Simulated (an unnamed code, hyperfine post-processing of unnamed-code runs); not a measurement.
# 7Li NMR of paramagnetic LiFeSiO4, part 2 of 2

How far does Fe shift the 7Li, 29Si and 17O resonances of LiFeSiO4 at 298 K?

DFT, PBEsol+U, plane-wave PAW, default files, collinear spin, scalar-relativistic.

So far. Step 2 (The ferromagnetic state): Spin density in the bc plane of the conventional cell at fractional x = 0.464, with atoms of Fe and Si and O and Li within 0.2 Å of it.

In doubt: where a d or f shell is part filled, a hybrid can land on a higher state (unnamed code), so the values of those runs are not to be relied on.

**3. Spin flips**

Above the ordering point the moments are not free: their couplings set the Weiss constant, which scales every shift. Reversing one ion measures these couplings, and shows at once how much of each shift that ion sends.

input.yaml reads:

```yaml
crystal:
  lattice:
    - [2.598386, -4.81825, 0.0]
    - [2.598386, 4.81825, 0.0]
    - [-0.010194, 0.0, 8.759828]
  atoms:
    - { symbol: Fe, position: [0.6959970062, 0.3667065676, 0.3202924726], spin: -3.7 }
    - { symbol: Fe, position: [0.3667065676, 0.6959970062, 0.8202924726], spin: 3.7 }
    - { symbol: Si, position: [0.7050242065, 0.3604209118, 0.6928545754] }
    - { symbol: Si, position: [0.3604209118, 0.7050242065, 0.1928545754] }
    - { symbol: O, position: [0.609585633, 0.0587579955, 0.1844027611] }
    - { symbol: O, position: [0.6495729222, 0.1046169258, 0.8140351762] }
    - { symbol: O, position: [0.5861739957, 0.2154221528, 0.5220961251] }
    - { symbol: O, position: [0.5353657929, 0.5071602646, 0.7530609659] }
    - { symbol: O, position: [0.0587579955, 0.609585633, 0.6844027611] }
    - { symbol: O, position: [0.1046169258, 0.6495729222, 0.3140351762] }
    - { symbol: O, position: [0.2154221528, 0.5861739957, 0.0220961251] }
    - { symbol: O, position: [0.5071602646, 0.5353657929, 0.2530609659] }
    - { symbol: Li, position: [0.8322970917, 0.2399235336, 0.0073329237] }
    - { symbol: Li, position: [0.2399235336, 0.8322970917, 0.5073329237] }
magnetization:
  spin_polarized: true
kpoints:
  mp_grid: { grid: [5, 5, 3] }
scf:
  lower_state_search: "off"
  occupations: { method: fermi_dirac, width: 0.02 }
hamiltonian:
  xc: pbesol
  hubbard: [{ species: Fe, l: d, u_eff: 4 }]
output:
  efg:
    contact_densities: true
    quadrupole_moments_barn: { O: -0.02558, Li: -0.0401 }
  forces: false
```

The run is started by

```sh
$ dft run input.yaml --threads 4 --pin off --max-ram 8192MiB --backend cpu --events-out ev --progress --plain --runs-dir out
```

The program printed:

```text
[a pick of lines, long numbers rounded; other set-up, energy and force rows are left out]
[...]
atom   1  Fe V_zz =    -4.451518   η = 0.0227   by run symmetry: allowed
[...]
atom   2  Fe V_zz =    -4.451461   η = 0.0227   by run symmetry: allowed
[...]
atom   3  Si V_zz =    -0.840922   η = 0.1074   by run symmetry: allowed
[...]
atom   4  Si V_zz =    -0.840918   η = 0.1074   by run symmetry: allowed
[...]
atom   5  O  V_zz =    +6.291784   η = 0.6899   by run symmetry: allowed   C_q = -3.8916 MHz
[...]
atom   6  O  V_zz =    +6.190189   η = 0.7380   by run symmetry: allowed   C_q = -3.8288 MHz
[...]
atom   7  O  V_zz =    +6.280588   η = 0.6628   by run symmetry: allowed   C_q = -3.8847 MHz
[...]
atom   8  O  V_zz =    +7.151212   η = 0.0615   by run symmetry: allowed   C_q = -4.4232 MHz
[...]
atom   9  O  V_zz =    +6.291800   η = 0.6899   by run symmetry: allowed   C_q = -3.8916 MHz
[...]
atom  10  O  V_zz =    +6.190176   η = 0.7380   by run symmetry: allowed   C_q = -3.8288 MHz
[...]
atom  11  O  V_zz =    +6.280598   η = 0.6628   by run symmetry: allowed   C_q = -3.8847 MHz
[...]
atom  12  O  V_zz =    +7.151162   η = 0.0615   by run symmetry: allowed   C_q = -4.4231 MHz
[...]
atom  13  Li V_zz =    +0.352559   η = 0.0727   by run symmetry: allowed   C_q = -0.3418 MHz
[...]
atom  14  Li V_zz =    +0.352559   η = 0.0727   by run symmetry: allowed   C_q = -0.3418 MHz
[...]
Occupation matrices written to <dir>
```

Run time: 30 s. Hardware: 4 threads of Arm Neoverse V2, shared host; peak memory 1.3 GiB.

The parallel state has -15038.9195 eV at zero smearing. Each flip reverses one ion with all its periodic images. It gives an energy and, by half the change of the contact field, the share of that set of ions in each shift at 298 K (ppm; atoms of one site can get unlike shares):

```tsv
atom reversed	energy (eV)	change (meV)	Li	Si	O(1)	O(2)	O(3)	O(4)
Fe1	-15038.9335	-14.0	333 / 468	5530 / 21700	209 / 25700	1000 / 24800	1830 / 22600	581 / 34900
```

In mean-field theory Θ = ΔE (S + 1) / (6 S k_B): Θ = -38 K. Couplings between an ion and its own images are missing, and in this cell images lie no farther than 1.2 times the shortest distance between magnetic ions, so couplings that may matter are lost and this Θ is not relied on. Θ = 0 is used for the shifts.

**4. The ladder of functionals**

Spin transfer to the ligands hangs on how far the functional delocalises the open shell, so other levels show how much the fields depend on it.

Contact fields (T) with all moments parallel; times on 4 threads of Arm Neoverse V2, shared host. HSE06 ran on a 3×3×2 mesh, against 5×5×3 for the first row. r2SCANh ran on a 3×3×2 mesh, against 5×5×3 for the first row. Each level takes the cutoff that its files ask for.

```tsv
level	moment (μB)	time	Li	Si	O(1)	O(2)	O(3)	O(4)
PBEsol +U Fe 4 eV	10.00	29 s	0.152	5.18	4.93	4.90	4.65	6.75
r2SCAN +U Fe 2 eV	10.00	49 s	0.110	5.04	6.56	6.55	6.28	8.82
LDA +U Fe 5.3 eV	10.00	19 s	0.134	4.75	4.41	4.37	4.13	6.06
HSE06 (in doubt)	10.00	79 s	0.0920	4.56	6.16	6.16	5.87	8.48
r2SCANh (in doubt)	10.00	1.9 min	0.0900	4.87	7.01	7.02	6.72	9.48
```

**5. Shifts at temperature**

The shift is δ = B · g μB (S + 1) / (3 k_B (T − Θ)) with g = 2; at 298 K and Θ = 0 K one tesla gives 5260 ppm. The anisotropy is a sum over point dipoles on the Fe ions, scaled alike; on atoms bound to Fe, spin in their own p shell adds an anisotropy that this leaves out.

```tsv
site	nucleus	δ_iso (ppm)	with the calculated Θ	reduced anisotropy (ppm)	asymmetry
Li	7Li	801	711	-1850	0.28
Si	29Si	27200	24200	-266	0.58
O(1)	17O	25900	23000	7220	0.04
O(2)	17O	25800	22900	7360	0.02
O(3)	17O	24500	21700	7250	0.04
O(4)	17O	35500	31500	8060	0.02
```

The reduced anisotropy is δ_zz − δ_iso, with zz the principal value farthest from δ_iso. The Weiss constant adds its own doubt: exchange couplings from semilocal functionals with a U can miss even their sign, and a Θ lower by 100 K would lower every shift by 25 %.

7Li MAS at 4.7 T (77.8 MHz), 30 kHz, 298 K; contact and dipolar shift alone, no orbital or quadrupolar part; lines under 1.5 % of the strongest are left out. Lines of the NMR spectrum (strongest = 100):

```tsv
position (ppm)	label	intensity
-1513.1	Li -6	2.0
-1127.4	Li -5	7.0
-741.7	Li -4	20
-356.0	Li -3	35
29.8	Li -2	53
415.5	Li -1	19
801.2	Li centre	55
1186.9	Li +1	100
1572.6	Li +2	84
1958.3	Li +3	22
2344.1	Li +4	5.2
```

**6. Outcome**

```yaml
spin_of_fe: 2.50
weiss_constant_mean_field_rough_not_used: -38 K
7li_contact_shift_at_298_k_theta_0_k: 801 ppm
29si_contact_shift_at_298_k_theta_0_k: 27200 ppm
17o_contact_shift_at_298_k_theta_0_k: 25900, 25800, 24500, 35500 ppm
```

At 298 K the Fe moments shift 7Li on Li by 801 ppm, 29Si on Si by 27200 ppm, 17O on O(1) by 25900 ppm, 17O on O(2) by 25800 ppm, 17O on O(3) by 24500 ppm and 17O on O(4) by 35500 ppm, scaled with a pure Curie law. No measured Weiss constant is at hand, and the one from single flips is too rough to scale with, so the shifts are given for a pure Curie law; each 30 K of Θ would move them by about 10 %. The flip reverses only 2 of the 4 nearest couplings; if all are alike and farther ones are small, Θ would be near -76 K, and at 298 K every shift would be 0.80 times the value at Θ = 0. The calculated Θ of -38 K would multiply them by 0.89. Over the levels shown that keep the moment and carry no mark, the field at Li runs from 0.110 T (r2SCAN +U Fe 2 eV) to 0.152 T (PBEsol +U Fe 4 eV). 2 further runs of this session (trial settings, or flips that did not finish) are not shown. All this holds only well above the ordering temperature and the strongest exchange, neither of which is computed. The orbital (chemical) shift and the pseudocontact shift from g anisotropy are not included. For anions bound to the magnetic ion the point-dipole anisotropy lacks the spin in their own p orbitals, and their lines are broad and relax fast. On O(1), O(2), O(3) and O(4) total and valence fields differ by over a quarter of the total (by up to 0.38 times the total); that core part hangs on the functional and on the program's treatment of the cores, and where it exceeds the total neither size nor sign of the shift is settled. The dipole sum is for a spherical crystallite; bulk susceptibility, which broadens real lines, and quadrupolar couplings are left out.

[Logs are printed without paths, hosts, clocks, repeated set-up lines and the standing remarks that a program may print on its own settings, such as how far it seeks lower states.]

[Hosts, paths, dates, database ids (printed as entryN), source tags and the programs' standing remarks are cut or masked in the printed files.]
